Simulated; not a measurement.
# V_Al (site 2) in Al2Se3 (Cc), charge 0

Aim: the structure, spin and electronic states of V_Al (site 2) in Al2Se3 (Cc) with charge 0. The model is a cell of 80 host atoms with 1 Al taken out.

Main program and level: unnamed code; plane-wave PAW DFT, LDA and HSE06; relaxation and single points of a defect supercell.

Most raw output is cut from this account.

In doubt: the hybrid run may have settled on a false gap or state (step 5), so the values of those runs are not to be relied on; a hybrid run on one k-point (step 5), which bears on gaps, levels and energies.

### 1. The structure

The cell holds 79 atoms: 31 Al and 48 Se. Its edges and angles: a = 13.667 Å, b = 13.667 Å, c = 14.767 Å, α = 116.6°, β = 116.6°, γ = 59.6°. It derives from Al2Se3 (space group Cc). Nearest the centre at fractional (0.277, 0.681, 0.435): Se34 at 2.31 Å, Se27 at 2.43 Å, Se28 at 2.44 Å, Se26 at 2.44 Å, Al3 at 3.73 Å, Al4 at 3.84 Å, Al21 at 3.92 Å, Al31 at 3.92 Å.

Structure file:

Known beforehand: the electronic dielectric constant, principal values (5.82, 5.99, 6.22), and the static one, principal values (7.86, 8.62, 13.16), computed on the host (DFPT, PBEsol).

The cell's shortest repeat is 13.6 Å.

The run is spin-polarised, with the moment locked to 3 μB.

### 2. Geometry, LDA

Each atom starts 0.08 Å or so off its site in a random direction. Forces are taken at the zone centre alone. The moment is locked at 3 μB to get this spin state; other moments, where tried, are runs of their own.

Contents of q0_M3.relax/input.yaml:

```yaml
crystal:
  lattice:
    - [5.93062846, -3.39524773, 0.0057057]
    - [5.93062846, 3.39524773, 0.0057057]
    - [-3.82130704, 0.0, 6.3174388]
  atoms:
    - { symbol: Al, position: [0.554901, 0.362027, 0.870634] }
    - { symbol: Al, position: [0.362027, 0.554901, 0.370634] }
    - { symbol: Al, position: [0.864588, 0.734266, 0.883572] }
    - { symbol: Al, position: [0.734266, 0.864588, 0.383572] }
    - { symbol: Se, position: [0.911508, 0.090117, 0.011543] }
    - { symbol: Se, position: [0.090117, 0.911508, 0.511543] }
    - { symbol: Se, position: [0.242569, 0.415984, 0.985973] }
    - { symbol: Se, position: [0.415984, 0.242569, 0.485973] }
    - { symbol: Se, position: [0.574247, 0.749995, 0.998279] }
    - { symbol: Se, position: [0.749995, 0.574247, 0.498279] }
  supercell: [2, 2, 2]
  defects: [{ vacancy: 20 }]
basis:
  ecutwfc: 420
  xc_grid: 2
hamiltonian:
  xc: lda
kpoints:
  mp_grid: { grid: [1, 1, 1] }
magnetization:
  spin_polarized: true
  initial_magnetization: 3
  spin_locking: { lock_magnetization: hard }
scf:
  occupations: { method: fixed }
  max_iter: 100
output:
  forces: true
  charged_corrections:
    epsilon: [[5.87, 0.0, -0.13], [0.0, 5.99, 0.0], [-0.13, 0.0, 6.17]]
    static_epsilon: [[8.68, 0.0, -1.92], [0.0, 8.62, 0.0], [-1.92, 0.0, 12.34]]
    defect_position: [0.276776, 0.68142, 0.435636]
relax:
  f_tol: 0.02
  max_steps: 60
  random_displacement: { amplitude: 0.08, seed: 6663 }
checkpoint:
  write: "../q0_M3.relax.run"
  compress: false
  write_wavefunctions: true
  write_every: 100000
```

Launch:

```
> dft run input.yaml --threads 32 --pin off --max-ram 131891MiB --backend cuda --events-out ev --progress --plain --runs-dir out
```

Run time: 6.4 s. Hardware: 1 × NVIDIA GB200 with 32 threads of Arm Neoverse V2, shared host; peak memory 1.5 GiB.

Residual by cycle:

cycle, log10 residual and a bar from the least value:
```
        1        1.4 ##############################
       10       -0.9 
       19       -0.9 
       28       -0.8 #
       37       -0.4 #######
       46       -0.4 ######
       55       -0.9 #
       64       -0.4 ######
       73       -0.8 #
       82       -0.4 #######
       91       -0.5 ######
      100       -0.4 #######
```

The run stopped without converging, so none of its numbers is a property of the system.

After 100 cycles the residual stands at 0.40, against 0.41 at cycle 51 and a least value of 0.060. The cap of 100 cycles in the input ended the loop.

The program's message: “Error: did not converge after 100 iterations: dr2 = 3.98e-1 (threshold 1.00e-5), under the density mixer `msr1`, which `scf.mixing.algorithm: auto` chose by the deck's other keys (a typed `msr1` with …”

### 3. Geometry

Run again with a Fermi–Dirac width of 0.01 eV in place of fixed occupations.

q0_M3.relax_smeared/input.yaml, as its differences from q0_M3.relax/input.yaml of step 2:

```diff
@@ -30,3 +30,3 @@
 scf:
-  occupations: { method: fixed }
+  occupations: { method: fermi_dirac, width: 0.01 }
   max_iter: 100
@@ -43,3 +43,3 @@
 checkpoint:
-  write: "../q0_M3.relax.run"
+  write: "../q0_M3.relax_smeared.run"
   compress: false
```

The job ended after 9.3 s (1 × NVIDIA GB200 with 32 threads; peak memory 2.4 GiB).

Relaxation path:

```
step  energy less that of the first step (eV)  largest force component (eV/Å)
   1                                   0.0000                          1.9241
   2                                  -2.3911                          0.6798
   3                                  -2.8062                          0.2135
   4                                  -2.9133                          0.1516
   5                                  -2.9497                          0.0756
   6                                  -2.9588                          0.0264
   7                                  -2.9563                          0.0508
   8                                  -2.9617                          0.0105
```

Relaxation step 7 was tried and not accepted.

The atoms that moved most (Å, from the sites as typed, ahead of the random displacement, the mean shift of all atoms taken out):

```
atom      dx      dy      dz  length
Se34   0.089   0.252  -0.764   0.809
Se55   0.102   0.106  -0.121   0.190
Al21  -0.088  -0.127   0.090   0.179
Al62  -0.030  -0.138   0.099   0.172
Se10  -0.067  -0.095  -0.115   0.163
Se27  -0.067  -0.082   0.119   0.160
Se15   0.129  -0.035  -0.069   0.151
 Al3   0.029   0.009  -0.123   0.126
```

The largest force component ends at 0.0105 eV/Å, within the tolerance of 0.02 eV/Å. The energy fell by 2.96 eV, counted from the randomly displaced start.

Neighbours of the ideal centre at the end:

```
atom  distance (Å)
Se34         1.887
Se27         2.319
Se28         2.354
Se26         2.478
 Al3         3.702
Al21         3.763
 Al4         3.850
Al31         3.910
Al33         3.938
Se39         3.938
```

### 4. Single point on the relaxed structure

The relaxed structure is kept and the sampling changed to a 2×2×2 shifted mesh. This run also reports how far each state near the gap is spread, and the spin density at the nuclei.

The sampling is now a 2×2×2 shifted mesh.

Contents of q0_M3.semi/input.yaml:

```yaml
crystal:
  checkpoint: "../q0_M3.relax_smeared.run"
  host: checkpoint
basis:
  ecutwfc: 420
  xc_grid: 2
hamiltonian:
  xc: lda
kpoints:
  mp_grid: { grid: [2, 2, 2], shift: [0.5, 0.5, 0.5] }
magnetization:
  spin_polarized: true
  initial_magnetization: 3
  spin_locking: { lock_magnetization: hard }
scf:
  occupations: { method: fermi_dirac, width: 0.01 }
  max_iter: 100
output:
  forces: true
  charged_corrections:
    epsilon: [[5.87, 0.0, -0.13], [0.0, 5.99, 0.0], [-0.13, 0.0, 6.17]]
    static_epsilon: [[8.68, 0.0, -1.92], [0.0, 8.62, 0.0], [-1.92, 0.0, 12.34]]
    defect_position: [0.276776, 0.68142, 0.435636]
  eigenvalues: true
  eigenstates: { localisation: true }
  efg: {}
checkpoint:
  write: "../q0_M3.semi.run"
  compress: false
  write_wavefunctions: false
  write_every: 100000
```

The job ended after 13 s (1 × NVIDIA GB200 with 32 threads; peak memory 4.3 GiB; 3.5 min of CPU time).

Under LDA at a 2×2×2 shifted mesh the largest force component on this structure is 0.05 eV/Å.

From eigenstates.tsv, first k-point; energies on the run's zero. The participation number counts the atoms that a state is spread over, of 79; bands count from 0.

```
spin  band  energy (eV)  occupation  participation  largest share on  share
down   424        4.714        1.00           21.9              Se24   0.11
down   425        4.755        1.00           20.6              Se28   0.10
down   426        4.860        1.00           10.1              Se28   0.25
down   427        5.020        1.00           13.8              Se74   0.15
down   428        5.070        0.89            9.5              Se25   0.18
down   429        5.095        0.39           16.6              Se15   0.12
down   430        5.303        0.00            4.6              Se34   0.41
down   431        5.527        0.00            3.7              Se34   0.40
down   432        7.443        0.00           66.3              Al60   0.03
down   433        7.486        0.00           57.9              Al50   0.04
down   434        7.714        0.00           61.9               Al1   0.04
  up   426        4.787        1.00            9.2              Se28   0.27
  up   427        4.891        1.00           13.0              Se34   0.22
  up   428        4.965        1.00           17.2              Se35   0.12
  up   429        4.986        1.00           20.6              Se15   0.09
  up   430        5.027        1.00           15.6              Se74   0.14
  up   431        5.068        1.00            8.8              Se34   0.24
  up   432        7.434        0.00           66.1               Al3   0.03
  up   433        7.473        0.00           59.0              Al50   0.04
  up   434        7.697        0.00           61.3               Al1   0.04
  up   435        7.721        0.00           62.7              Al70   0.03
  up   436        7.743        0.00           63.0              Al51   0.03
```

The largest moments in the atoms' spheres: Se34 0.47, Se27 0.20, Se45 0.13, Se25 0.06, Se54 0.05, Se35 0.05 μB.

Isotropic hyperfine couplings from the contact spin densities (Fermi contact term with core polarisation, no dipolar part), the largest:

```
atom  isotope  distance from the centre (Å)  contact spin density (e/Å³)  A (MHz)
Se27     77Se                          2.32                         1.29     54.6
Se34     77Se                          1.89                        0.930     39.3
Se45     77Se                          4.39                        0.674     28.5
Se26     77Se                          2.48                        0.343     14.5
Se64     77Se                          5.95                        0.333     14.1
Se36     77Se                          5.96                        0.290     12.2
 Al3     27Al                          3.70                       -0.140     -8.1
Se28     77Se                          2.35                        0.131      5.5
Se24     77Se                          6.90                        0.118      5.0
Se75     77Se                          5.73                       0.0923      3.9
```

### 5. Single point on the relaxed structure, HSE06

Exact exchange opens the gap and lessens the self-interaction that spreads bound carriers; this run is a single point, since a relaxation would cost many times more. This run also reports how far each state near the gap is spread, and the spin density at the nuclei.

The sampling is now the zone centre alone.

q0_M3.hyb/input.yaml, as its differences from q0_M3.semi/input.yaml of step 4:

```diff
@@ -7,5 +7,5 @@
 hamiltonian:
-  xc: lda
+  xc: hse06
 kpoints:
-  mp_grid: { grid: [2, 2, 2], shift: [0.5, 0.5, 0.5] }
+  mp_grid: { grid: [1, 1, 1] }
 magnetization:
@@ -27,3 +27,3 @@
 checkpoint:
-  write: "../q0_M3.semi.run"
+  write: "../q0_M3.hyb.run"
   compress: false
```

Run time: 28 s. Hardware: 1 × NVIDIA GB200 with 32 threads; peak memory 3.4 GiB.

Under HSE06 at the zone centre alone the largest force component on this structure is 0.32 eV/Å, so it isn't at rest in these settings.

Under HSE06 at the zone centre alone, the highest filled state is spin down, spread over 15 of 79 atoms, and the lowest empty one, 0.18 eV above it, is spin down, spread over 13 of 79 atoms.

The largest moments in the atoms' spheres: Se34 0.56, Se27 0.23, Se45 0.14, Se25 0.10, Se35 0.07, Se54 0.07 μB.

Isotropic hyperfine couplings from the contact spin densities (Fermi contact term with core polarisation, no dipolar part), the largest:

```
atom  isotope  distance from the centre (Å)  contact spin density (e/Å³)  A (MHz)
Se27     77Se                          2.32                         1.65     69.8
Se34     77Se                          1.89                         1.25     52.8
Se45     77Se                          4.39                         1.03     43.7
Se26     77Se                          2.48                        0.432     18.3
Se64     77Se                          5.95                        0.334     14.1
```

### 6. What came out

- charge: 0
- total moment: 3.00 μB, locked in the input
- energy over the lowest state of this charge, uncorrected: 0.47 eV
- energy gained in the first finished relaxation of this state as set up: 2.96 eV, from the randomly displaced start
- largest displacement from the ideal sites (LDA): 0.81 Å
- atoms nearest to the centre (LDA): Se 1.89, Se 2.32, Se 2.35, Se 2.48, Al 3.70, Al 3.76 Å
- states at the filling edge (LDA, 2×2×2 shifted mesh): filled in part
- largest moment in an atom's sphere (LDA, 2×2×2 shifted mesh): 0.47 μB on Se34, 1.9 Å from the centre
- highest filled state at the first k-point (HSE06, zone centre alone): spin down, spread over 15 of 79 atoms
- lowest empty state at the first k-point (HSE06, zone centre alone): 0.18 eV above it, spin down, spread over 13 of 79 atoms
- largest moment in an atom's sphere (HSE06, zone centre alone): 0.56 μB on Se34, 1.9 Å from the centre

What this shows: At charge 0 the cell relaxes by 2.96 eV from its start (a figure that depends in part on that start) in its first finished relaxation; after the last one (LDA) atoms stand up to 0.81 Å from the ideal sites; at the first k-point (HSE06, zone centre alone) the highest filled state is spread over 15 of 79 atoms and the lowest empty one lies 0.18 eV above it. Another run of this charge, with another spin or start, lies 0.47 eV lower under HSE06 at the zone centre alone, so this is not the ground state. The energy fell by 2.962 eV from the randomly displaced start; against the sites as typed, Se34 ends farthest off, by 0.81 Å, once the mean shift is taken out. Under LDA at a 2×2×2 shifted mesh, some levels at the filling edge are filled in part, under a smearing of 0.01 eV. Fixed occupations did not converge here, and a width of 0.01 eV did. What this leaves open (LDA results): LDA makes the gap too small and tends to spread out bound carriers.

[Logs are printed without paths, hosts, clocks, repeated set-up lines and the standing remarks that a program may print on its own settings, such as how far it seeks lower states.]

[Hosts, paths, dates, database ids (printed as entryN), source tags and the programs' standing remarks are cut or masked in the printed files.]

[A defect's name tells the site on which it was built; relaxed atoms can leave that site.]

[For some hosts the program warned that the k-mesh of the response run may be too coarse for force constants and the static dielectric constant; such warnings are not shown here.]
